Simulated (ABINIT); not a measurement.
## KMgH3 (Pm-3m): G0W0 in ABINIT against the wavefunction cutoff in GW

Aim: move the wavefunction cutoff in GW of a G0W0 run on KMgH3 (Pm-3m) over a wide range.

Main program and level: ABINIT 10.8.3; LDA and many-body steps on it, plane waves.

### 1. Starting point

It takes space group Pm-3m (No. 221, cubic). Conventional cell: a = 4.025 Å, b = 4.025 Å, c = 4.025 Å, α = 90.00°, β = 90.00°, γ = 90.00°. Nearest to K lie 12 H at 2.85 Å. Nearest to Mg lie 6 H at 2.01 Å. H has 2 Mg at 2.01 Å and 8 H at 2.85 Å and 4 K at 2.85 Å nearest. Farther neighbours are not listed.

The cell and positions come from the Crystallography Open Database and are kept as given unless a step says otherwise.

### 2. Screening, 2×2×2 mesh, 37 bands, screening to 106.1 eV

This step: ABINIT 10.8.3; RPA screening on LDA, plane waves, norm-conserving pseudopotentials.

The RPA dielectric matrix is built and inverted for each q.

Input file run.abi:

```
acell 3*1.0 Angstrom
rprim 
  4.025000000000 0.000000000000 0.000000000000
  0.000000000000 4.025000000000 0.000000000000
  0.000000000000 0.000000000000 4.025000000000
ntypat 3
znucl 19 12 1
natom 5
typat 1 2 3 3 3
xred 
  0.000000000000 0.000000000000 0.000000000000
  0.500000000000 0.500000000000 0.500000000000
  0.000000000000 0.500000000000 0.500000000000
  0.500000000000 0.000000000000 0.500000000000
  0.500000000000 0.500000000000 0.000000000000
pp_dirpath "pseudos"
pseudos "K.upf, Mg.upf, H.upf"
ecut 38
ngkpt 2 2 2
nshiftk 1
shiftk 0 0 0
kptopt 1
chksymbreak 0
istwfk *1
occopt 1
irdwfk 1
optdriver 3
nband 37
ecuteps 3.9
inclvkb 2
awtr 1
symchi 1
ecutwfn 11.4
indata_prefix "in"
outdata_prefix "out"
tmpdata_prefix "tmp"
```

Run with:

```
> OMP_NUM_THREADS=1 mpirun -n 4 abinit run.abi > log
```

The program printed:

```text
.Version 10.8.3 of ABINIT. v10.8.2 released Aug 2026.

 Symmetries : space group Pm -3 m (#221); Bravais cP (primitive cubic)
[... echo of the input left out ...]
== DATASET  1 ==================================================================
-   mpi_nproc: 4, omp_nthreads: 1 (-1 if OMP is not activated)

--- !DatasetInfo
iteration_state: {dtset: 1, }
dimensions: {natom: 5, nkpt: 4, mband: 37, nsppol: 1, nspinor: 1, nspden: 1, mpw: 840, }
cutoff_energies: {ecut:  11.4, pawecutdg:  -1.0, }
electrons: {nelect:   2.20000000E+01, charge:   0.00000000E+00, occopt:   1.00000000E+00, tsmear:   1.00000000E-02, }

 SCREENING: Calculation of the susceptibility and dielectric matrices

 Based on a program developped by R.W. Godby, V. Olevano, G. Onida, and L. Reining.
 Incorporated in ABINIT by V. Olevano, G.-M. Rignanese, and M. Torrent.
.Using double precision arithmetic ; gwpc =  8

[... cell and pseudopotentials left out ...]
--------------------------------------------------------------------------------

 ==== K-mesh for the wavefunctions ====
 Number of points in the irreducible wedge :     4
[... list of points left out ...]
 Together with 48 symmetry operations and time-reversal symmetry
 yields     8 points in the full Brillouin Zone.

 ==== Q-mesh for the screening function ====
 Number of points in the irreducible wedge :     4
[... list of points left out ...]
 Together with 48 symmetry operations and time-reversal symmetry
 yields     8 points in the full Brillouin Zone.

 setmesh: FFT mesh size selected  =    20x   20x   20
          total number of points  =         8000

 vcoul_init : cutoff-mode = AUXILIARY_FUNCTION
 q-points for optical limit:   1
     1)      0.000010    0.000020    0.000030

- screening: taking advantage of time-reversal symmetry
- Maximum band index for partially occupied states nbvw = 11
- Remaining bands to be divided among processors   nbcw = 26
- Number of bands treated by each node ~6

 Number of electrons calculated from density =   21.5566; Expected =   22.0000
 average of density, n =  0.048988
 r_s =    1.6954
 omega_plasma =   21.3500 [eV]

 calculating chi0 at frequencies [eV] :
  1    0.000000E+00    0.000000E+00
  2    0.000000E+00    2.135003E+01

--------------------------------------------------------------------------------
  q-point number  1        q = ( 0.000000, 0.000000, 0.000000) [r.l.u.]
--------------------------------------------------------------------------------
[... chi0 elements left out ...]
 For q-point:  0.000010 0.000020 0.000030
  dielectric constant =   4.3941
  dielectric constant without local fields =   4.9517

  Average fulfillment of the sum rule on Im[epsilon] for q-point    1 :     35.01  [%]
[... wings left out ...]
  q-point number  2        q = ( 0.500000, 0.000000, 0.000000) [r.l.u.]
--------------------------------------------------------------------------------
[... chi0 elements left out ...]
  Average fulfillment of the sum rule on Im[epsilon] for q-point    2 :     44.85  [%]

 [... 2 further q-points ...]
```

Wall time 2.7 s (4 MPI ranks of Arm Neoverse V1, shared host); peak memory 0.08 GiB.

This step gave:

```
ε∞ with local fields, on this mesh, along the program's q direction : 4.394
the same without local fields                                       : 4.952
plasma frequency                                                    : 21.35 eV
plane waves in the screening matrix                                 : 171
```

Local fields lower ε∞ by 11 %. On a Γ-centred mesh this coarse the value itself is usually too large, while a short band sum pulls it down.

### 3. 11.4 Ha

This step: G0W0 on LDA, plane waves, norm-conserving pseudopotentials.

run.abi, as its differences from that of step 2:

```diff
@@ -26,8 +26,19 @@
 irdwfk 1
-optdriver 3
+optdriver 4
 nband 37
+gwcalctyp 0
+ecutsigx 11.4
+symsigma 1
+nkptgw 3
+kptgw 
+  0.5000000000 0.0000000000 0.0000000000
+  0.5000000000 0.5000000000 0.5000000000
+  0.0000000000 0.0000000000 0.0000000000
+bdgw 
+  10 13
+  9 15
+  10 14
 ecuteps 3.9
-inclvkb 2
-awtr 1
-symchi 1
+irdscr 1
+ppmodel 1
 ecutwfn 11.4
```

The program printed:

```text
.Version 10.8.3 of ABINIT. v10.8.2 released Aug 2026.

 Symmetries : space group Pm -3 m (#221); Bravais cP (primitive cubic)
[... echo of the input left out ...]
== DATASET  1 ==================================================================
-   mpi_nproc: 4, omp_nthreads: 1 (-1 if OMP is not activated)

--- !DatasetInfo
iteration_state: {dtset: 1, }
dimensions: {natom: 5, nkpt: 4, mband: 37, nsppol: 1, nspinor: 1, nspden: 1, mpw: 840, }
cutoff_energies: {ecut:  11.4, pawecutdg:  -1.0, }
electrons: {nelect:   2.20000000E+01, charge:   0.00000000E+00, occopt:   1.00000000E+00, tsmear:   1.00000000E-02, }

 SIGMA: Calculation of the GW corrections

 Based on a program developped by R.W. Godby, V. Olevano, G. Onida, and L. Reining.
 Incorporated in ABINIT by V. Olevano, G.-M. Rignanese, and M. Torrent.
.Using double precision arithmetic ; gwpc =  8

[... cell and pseudopotentials left out ...]
--------------------------------------------------------------------------------

 ==== K-mesh for the wavefunctions ====
 Number of points in the irreducible wedge :     4
[... list of points left out ...]
 Together with 48 symmetry operations and time-reversal symmetry
 yields     8 points in the full Brillouin Zone.

 ==== Q-mesh for screening function ====
 Number of points in the irreducible wedge :     4
[... list of points left out ...]
 Together with 48 symmetry operations and time-reversal symmetry
 yields     8 points in the full Brillouin Zone.

 vcoul_init : cutoff-mode = AUXILIARY_FUNCTION
 q-points for optical limit:   1
     1)      0.000010    0.000020    0.000030
 setmesh: FFT mesh size selected  =    24x   24x   24
          total number of points  =        13824

 Number of electrons calculated from density =   21.5566; Expected =   22.0000
 average of density, n =  0.048988
 r_s =    1.6954
 omega_plasma =   21.3500 [eV]

 === KS Band Gaps ===
  >>>> For spin  1
   Minimum direct gap =   4.2158 [eV], located at k-point      :   0.5000  0.5000  0.5000
   Fundamental gap    =   2.0485 [eV], Top of valence bands at :   0.5000  0.0000  0.0000
                                       Bottom of conduction at :   0.5000  0.5000  0.5000
 SIGMA fundamental parameters:
 PLASMON POLE MODEL  1
 number of plane-waves for SigmaX                  799
 number of plane-waves for SigmaC and W            171
 number of plane-waves for wavefunctions           799
 number of bands                                    37
 number of independent spin polarizations            1
 number of spinorial components                      1
 number of k-points in IBZ                           4
 number of q-points in IBZ                           4
 number of symmetry operations                      48
 number of k-points in BZ                            8
 number of q-points in BZ                            8
 number of frequencies for dSigma/dE                 9
 frequency step for dSigma/dE [eV]                0.25
 number of omega for Sigma on real axis              0
 max omega for Sigma on real axis  [eV]           0.00
 zcut for avoiding poles [eV]                     0.10

 EPSILON^-1 parameters (SCR file):
 dimension of the eps^-1 matrix on file            171
 dimension of the eps^-1 matrix used               171
 number of plane-waves for wavefunctions           799
 number of bands                                    37
 number of q-points in IBZ                           4
 number of frequencies                               2
 number of real frequencies                          1
 number of imag frequencies                          1

 matrix elements of self-energy operator (all in [eV])

 Perturbative Calculation

--- !SelfEnergy_ee
iteration_state: {dtset: 1, }
kpoint     : [   0.500,    0.000,    0.000, ]
spin       : 1
KS_gap     :    5.054
QP_gap     :    7.503
Delta_QP_KS:    2.449
data: !SigmaeeData |
     Band     E0 <VxcDFT>   SigX SigC(E0)      Z dSigC/dE  Sig(E)    E-E0       E
       10  -1.018  -9.885 -13.431   2.659   0.779  -0.283 -10.577  -0.691  -1.709
       11   1.864 -11.060 -14.294   2.458   0.789  -0.268 -11.672  -0.612   1.251
       12   6.918  -9.215  -3.801  -3.179   0.822  -0.217  -7.378   1.836   8.754
       13   6.918  -9.215  -3.801  -3.179   0.822  -0.217  -7.378   1.836   8.754

--- !SelfEnergy_ee
iteration_state: {dtset: 1, }
kpoint     : [   0.500,    0.500,    0.500, ]
spin       : 1
KS_gap     :    4.216
QP_gap     :    6.569
Delta_QP_KS:    2.353
data: !SigmaeeData |
     Band     E0 <VxcDFT>   SigX SigC(E0)      Z dSigC/dE  Sig(E)    E-E0       E
        9  -0.303 -10.321 -13.915   2.691   0.781  -0.280 -11.026  -0.706  -1.009
       10  -0.303 -10.321 -13.915   2.691   0.781  -0.280 -11.026  -0.706  -1.009
[...]
--- !SelfEnergy_ee
iteration_state: {dtset: 1, }
kpoint     : [   0.000,    0.000,    0.000, ]
spin       : 1
KS_gap     :    5.981
QP_gap     :    8.130
Delta_QP_KS:    2.149
data: !SigmaeeData |
     Band     E0 <VxcDFT>   SigX SigC(E0)      Z dSigC/dE  Sig(E)    E-E0       E
[...]
12   7.350  -8.775  -3.590  -3.276   0.818  -0.223  -7.213   1.562   8.912
       13   7.350  -8.775  -3.590  -3.276   0.818  -0.223  -7.213   1.562   8.912
       14   7.350  -8.775  -3.590  -3.276   0.818  -0.223  -7.213   1.562   8.912

== END DATASET(S) ==============================================================
================================================================================

 -outvars: echo values of variables after computation  --------
           etotal      0.0000000000E+00
            nband          37
             nkpt           4
          spgroup         221
 [... the other variables as echoed above ...]

 Calculation completed.
```

The job ended after 3.5 s (4 MPI ranks; peak memory 0.3 GiB).

Numbers from this step:

* G0W0 gap on the points computed: 4.309 eV
* starting gap on the mesh: 2.048 eV
* k of the valence top: 0.5, 0, 0
* k of the conduction bottom: 0.5, 0.5, 0.5
* Z at the valence top: 0.789
* Z at the conduction bottom: 0.822
* least direct G0W0 gap on the computed points: 6.569 eV

### 4. Screening, 2×2×2 mesh, 37 bands, screening to 106.1 eV

This step: RPA screening on LDA, plane waves, norm-conserving pseudopotentials.

run.abi, as its differences from that of step 3:

```diff
@@ -26,20 +26,9 @@
 irdwfk 1
-optdriver 4
+optdriver 3
 nband 37
-gwcalctyp 0
-ecutsigx 11.4
-symsigma 1
-nkptgw 3
-kptgw 
-  0.5000000000 0.0000000000 0.0000000000
-  0.5000000000 0.5000000000 0.5000000000
-  0.0000000000 0.0000000000 0.0000000000
-bdgw 
-  10 13
-  9 15
-  10 14
 ecuteps 3.9
-irdscr 1
-ppmodel 1
-ecutwfn 11.4
+inclvkb 2
+awtr 1
+symchi 1
+ecutwfn 19
 indata_prefix "in"
```

The program printed:

```text
.Version 10.8.3 of ABINIT. v10.8.2 released Aug 2026.

 Symmetries : space group Pm -3 m (#221); Bravais cP (primitive cubic)
[... echo of the input left out ...]
== DATASET  1 ==================================================================
-   mpi_nproc: 4, omp_nthreads: 1 (-1 if OMP is not activated)

--- !DatasetInfo
iteration_state: {dtset: 1, }
dimensions: {natom: 5, nkpt: 4, mband: 37, nsppol: 1, nspinor: 1, nspden: 1, mpw: 1750, }
cutoff_energies: {ecut:  19.0, pawecutdg:  -1.0, }
electrons: {nelect:   2.20000000E+01, charge:   0.00000000E+00, occopt:   1.00000000E+00, tsmear:   1.00000000E-02, }

 SCREENING: Calculation of the susceptibility and dielectric matrices

 Based on a program developped by R.W. Godby, V. Olevano, G. Onida, and L. Reining.
 Incorporated in ABINIT by V. Olevano, G.-M. Rignanese, and M. Torrent.
.Using double precision arithmetic ; gwpc =  8

[... cell and pseudopotentials left out ...]
--------------------------------------------------------------------------------

 ==== K-mesh for the wavefunctions ====
 Number of points in the irreducible wedge :     4
[... list of points left out ...]
 Together with 48 symmetry operations and time-reversal symmetry
 yields     8 points in the full Brillouin Zone.

 ==== Q-mesh for the screening function ====
 Number of points in the irreducible wedge :     4
[... list of points left out ...]
 Together with 48 symmetry operations and time-reversal symmetry
 yields     8 points in the full Brillouin Zone.

 setmesh: FFT mesh size selected  =    24x   24x   24
          total number of points  =        13824

 vcoul_init : cutoff-mode = AUXILIARY_FUNCTION
 q-points for optical limit:   1
     1)      0.000010    0.000020    0.000030

- screening: taking advantage of time-reversal symmetry
- Maximum band index for partially occupied states nbvw = 11
- Remaining bands to be divided among processors   nbcw = 26
- Number of bands treated by each node ~6

 Number of electrons calculated from density =   21.9557; Expected =   22.0000
 average of density, n =  0.049895
 r_s =    1.6851
 omega_plasma =   21.5468 [eV]

 calculating chi0 at frequencies [eV] :
  1    0.000000E+00    0.000000E+00
  2    0.000000E+00    2.154679E+01

--------------------------------------------------------------------------------
  q-point number  1        q = ( 0.000000, 0.000000, 0.000000) [r.l.u.]
--------------------------------------------------------------------------------
[... chi0 elements left out ...]
 For q-point:  0.000010 0.000020 0.000030
  dielectric constant =   4.3670
  dielectric constant without local fields =   4.9176

  Average fulfillment of the sum rule on Im[epsilon] for q-point    1 :     34.84  [%]
[... wings left out ...]
  q-point number  2        q = ( 0.500000, 0.000000, 0.000000) [r.l.u.]
--------------------------------------------------------------------------------
[... chi0 elements left out ...]
  Average fulfillment of the sum rule on Im[epsilon] for q-point    2 :     44.14  [%]

 [... 2 further q-points ...]
```

Wall time 3.1 s (4 MPI ranks); peak memory 0.37 GiB; 12 s of CPU time.

This step gave:

```
ε∞ with local fields, on this mesh, along the program's q direction : 4.367
the same without local fields                                       : 4.918
plasma frequency                                                    : 21.55 eV
plane waves in the screening matrix                                 : 171
```

### 5. 19 Ha

The self-energy is evaluated for the states that the input lists, and the levels follow from it, in one-shot runs by the linearised quasiparticle equation.

This step: G0W0 on LDA, plane waves, norm-conserving pseudopotentials.

run.abi, as its differences from that of step 4:

```diff
@@ -26,8 +26,19 @@
 irdwfk 1
-optdriver 3
+optdriver 4
 nband 37
+gwcalctyp 0
+ecutsigx 19
+symsigma 1
+nkptgw 3
+kptgw 
+  0.5000000000 0.0000000000 0.0000000000
+  0.5000000000 0.5000000000 0.5000000000
+  0.0000000000 0.0000000000 0.0000000000
+bdgw 
+  10 13
+  9 15
+  10 14
 ecuteps 3.9
-inclvkb 2
-awtr 1
-symchi 1
+irdscr 1
+ppmodel 1
 ecutwfn 19
```

The program printed:

```text
.Version 10.8.3 of ABINIT. v10.8.2 released Aug 2026.

 Symmetries : space group Pm -3 m (#221); Bravais cP (primitive cubic)
[... echo of the input left out ...]
== DATASET  1 ==================================================================
-   mpi_nproc: 4, omp_nthreads: 1 (-1 if OMP is not activated)

--- !DatasetInfo
iteration_state: {dtset: 1, }
dimensions: {natom: 5, nkpt: 4, mband: 37, nsppol: 1, nspinor: 1, nspden: 1, mpw: 1750, }
cutoff_energies: {ecut:  19.0, pawecutdg:  -1.0, }
electrons: {nelect:   2.20000000E+01, charge:   0.00000000E+00, occopt:   1.00000000E+00, tsmear:   1.00000000E-02, }

 SIGMA: Calculation of the GW corrections

 Based on a program developped by R.W. Godby, V. Olevano, G. Onida, and L. Reining.
 Incorporated in ABINIT by V. Olevano, G.-M. Rignanese, and M. Torrent.
.Using double precision arithmetic ; gwpc =  8

[... cell and pseudopotentials left out ...]
--------------------------------------------------------------------------------

 ==== K-mesh for the wavefunctions ====
 Number of points in the irreducible wedge :     4
[... list of points left out ...]
 Together with 48 symmetry operations and time-reversal symmetry
 yields     8 points in the full Brillouin Zone.

 ==== Q-mesh for screening function ====
 Number of points in the irreducible wedge :     4
[... list of points left out ...]
 Together with 48 symmetry operations and time-reversal symmetry
 yields     8 points in the full Brillouin Zone.

 vcoul_init : cutoff-mode = AUXILIARY_FUNCTION
 q-points for optical limit:   1
     1)      0.000010    0.000020    0.000030
 setmesh: FFT mesh size selected  =    30x   30x   30
          total number of points  =        27000

 Number of electrons calculated from density =   21.9557; Expected =   22.0000
[...]
number of plane-waves for wavefunctions          1743
 number of bands                                    37
 number of q-points in IBZ                           4
 number of frequencies                               2
 number of real frequencies                          1
 number of imag frequencies                          1

 matrix elements of self-energy operator (all in [eV])

 Perturbative Calculation

--- !SelfEnergy_ee
iteration_state: {dtset: 1, }
kpoint     : [   0.500,    0.000,    0.000, ]
spin       : 1
KS_gap     :    5.054
QP_gap     :    7.523
Delta_QP_KS:    2.468
data: !SigmaeeData |
     Band     E0 <VxcDFT>   SigX SigC(E0)      Z dSigC/dE  Sig(E)    E-E0       E
       10  -1.018 -10.031 -13.610   2.658   0.777  -0.286 -10.747  -0.716  -1.734
       11   1.864 -11.060 -14.316   2.456   0.788  -0.269 -11.691  -0.631   1.233
       12   6.918  -9.544  -4.109  -3.196   0.820  -0.219  -7.707   1.837   8.756
[...]
--- !SelfEnergy_ee
iteration_state: {dtset: 1, }
kpoint     : [   0.500,    0.500,    0.500, ]
spin       : 1
KS_gap     :    4.216
QP_gap     :    6.461
Delta_QP_KS:    2.245
data: !SigmaeeData |
     Band     E0 <VxcDFT>   SigX SigC(E0)      Z dSigC/dE  Sig(E)    E-E0       E
[...]
--- !SelfEnergy_ee
iteration_state: {dtset: 1, }
kpoint     : [   0.000,    0.000,    0.000, ]
spin       : 1
KS_gap     :    5.981
QP_gap     :    8.155
Delta_QP_KS:    2.174
data: !SigmaeeData |
     Band     E0 <VxcDFT>   SigX SigC(E0)      Z dSigC/dE  Sig(E)    E-E0       E
[...]
13   7.350  -9.209  -4.000  -3.290   0.817  -0.225  -7.642   1.567   8.917
       14   7.350  -9.209  -4.000  -3.290   0.817  -0.225  -7.642   1.567   8.917

== END DATASET(S) ==============================================================
================================================================================

 -outvars: echo values of variables after computation  --------
           etotal      0.0000000000E+00
            nband          37
             nkpt           4
          spgroup         221
 [... the other variables as echoed above ...]

 Calculation completed.
```

Elapsed: 3.8 s, on 4 MPI ranks; peak memory 0.36 GiB.

Numbers from this step:

```
G0W0 gap on the points computed              : 4.195 eV
starting gap on the mesh                     : 2.048 eV
k of the valence top                         : 0.5, 0, 0
k of the conduction bottom                   : 0.5, 0.5, 0.5
Z at the valence top                         : 0.788
Z at the conduction bottom                   : 0.821
least direct G0W0 gap on the computed points : 6.46 eV
```

The gap on the mesh goes from 2.05 eV to 4.20 eV, a correction of +2.15 eV.

(Continued in part 2 of 2.)

[Paths, hosts, dates, memory and timing lines, banners, echoed tables and standing remarks are left out of the program output.]

[Logs are printed without paths, hosts, clocks, repeated set-up lines and the standing remarks that a program may print on its own settings, such as how far it seeks lower states.]

[Runs of the session that timed out or met a known fault of the program may be left out.]

[Hosts, paths, dates, database ids (printed as entryN), source tags and the programs' standing remarks are cut or masked in the printed files.]

[G0W0 gaps are taken among the corrected bands and points alone; a level outside them can change the order at an edge.]

[Where the unnamed code stands beside ABINIT at settings called matched, ABINIT's density can come from a denser mesh and the files from another edition; pairs whose starting gaps differed by over 0.03 eV were left out, so agreement reads better than it is.]
